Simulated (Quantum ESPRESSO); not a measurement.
Entries from a set of simulations; values are calculated unless marked as measured.

```json
{"subject": "TePb (Fm-3m): what a setting does to the phonons", "lattice_ang": [[-3.1902, 0.0, 3.1902], [0.0, 3.1902, 3.1902], [-3.1902, 3.1902, 0.0]], "atoms": [["Te", 0.5, 0.5, 0.5], ["Pb", 0.0, 0.0, 0.0]], "method": "DFT LDA, scalar-relativistic, plane waves, PseudoDojo norm-conserving pseudopotentials", "program": "Quantum ESPRESSO 7.5", "settings_of_one_run": "cutoff 82 Ry, 8×8×8 k-mesh, fixed occupations, response threshold 1.00e-18, field response on, q point (0, 0, 0)", "notes": "The field response is not converged in its k mesh. Loose values of k divisions turn the lowest mode imaginary, an artefact that vanishes at the tightest setting. ε∞, the Born charges and what follows from them are probably not converged in the k mesh. These are harmonic frequencies at zero temperature: anharmonic shifts and linewidths and thermal expansion are left out. Spin-orbit coupling is left out, which can matter for the heavy elements here.", "results": {"space_group_after_relaxation": "Fm-3m", "volume_per_atom": "32.5 Å³", "gap_on_the_k_mesh": "0.575 eV", "highest_optical_zone_centre_mode_no_lo_to_term": "44.8 cm⁻¹", "highest_mode_moved_by_the_lo_to_term_probably_not_converged_in_the_k_mesh": "107.6 cm⁻¹", "mean_high_frequency_dielectric_constant_probably_not_converged_in_the_k_mesh": "34.6", "largest_born_charge_in_size_third_of_the_trace_probably_not_converged_in_the_k_mesh": "5.90 e", "mean_static_dielectric_constant_probably_not_converged_in_the_k_mesh": "199.3", "imaginary_optical_modes_at_the_zone_centre_no_q_mesh_in_this_session": "none", "shift_between_the_two_tightest_values_of_ecutwfc": "0.0100 cm⁻¹", "shift_between_the_two_tightest_values_of_k_divisions": "3.8 cm⁻¹"}}
```

Measured cost of this study's runs, whether or not they are used above (LDA, TePb, 2 atoms), on shared hosts:

| program | run | k-mesh | cutoff | hardware | runs | wall time |
| --- | --- | --- | --- | --- | --- | --- |
| Quantum ESPRESSO's pw.x | SCF | 2×2×2 to 12×12×12 | 29 Ry to 102 Ry | 8 MPI ranks of Intel Xeon at 2.70GHz | 22 | 3 to 30 s each |
| Quantum ESPRESSO's pw.x | cell relaxation | 8×8×8 | 82 Ry | 8 MPI ranks of Intel Xeon at 2.70GHz | 1 | 72 s |
| Quantum ESPRESSO's ph.x | phonons by linear response | 8×8×8 to 12×12×12 | 66 Ry to 102 Ry | 8 MPI ranks of Intel Xeon at 2.70GHz | 7 | 4.1 to 8 min each |
| Quantum ESPRESSO's dynmat.x | zone-centre modes, IR and Raman | 8×8×8 | 82 Ry | 1 thread of Intel Xeon at 2.70GHz | 2 | 0.67 to 0.74 s each |
| Quantum ESPRESSO's ph.x | phonons by linear response (altered settings) | 2×2×2 to 8×8×8 | 29 Ry to 82 Ry | 8 MPI ranks of Intel Xeon at 2.70GHz | 7 | 56 s to 2.9 min each |

Each time is that of one step. Some steps read the files of earlier runs, which need not all be listed here.

[Host names and launcher messages were left out of these logs when they were recorded.]

[Logs are printed without paths, hosts, clocks, repeated set-up lines and the standing remarks that a program may print on its own settings, such as how far it seeks lower states.]

[Hosts, paths, dates, database ids (printed as entryN), source tags and the programs' standing remarks are cut or masked in the printed files.]
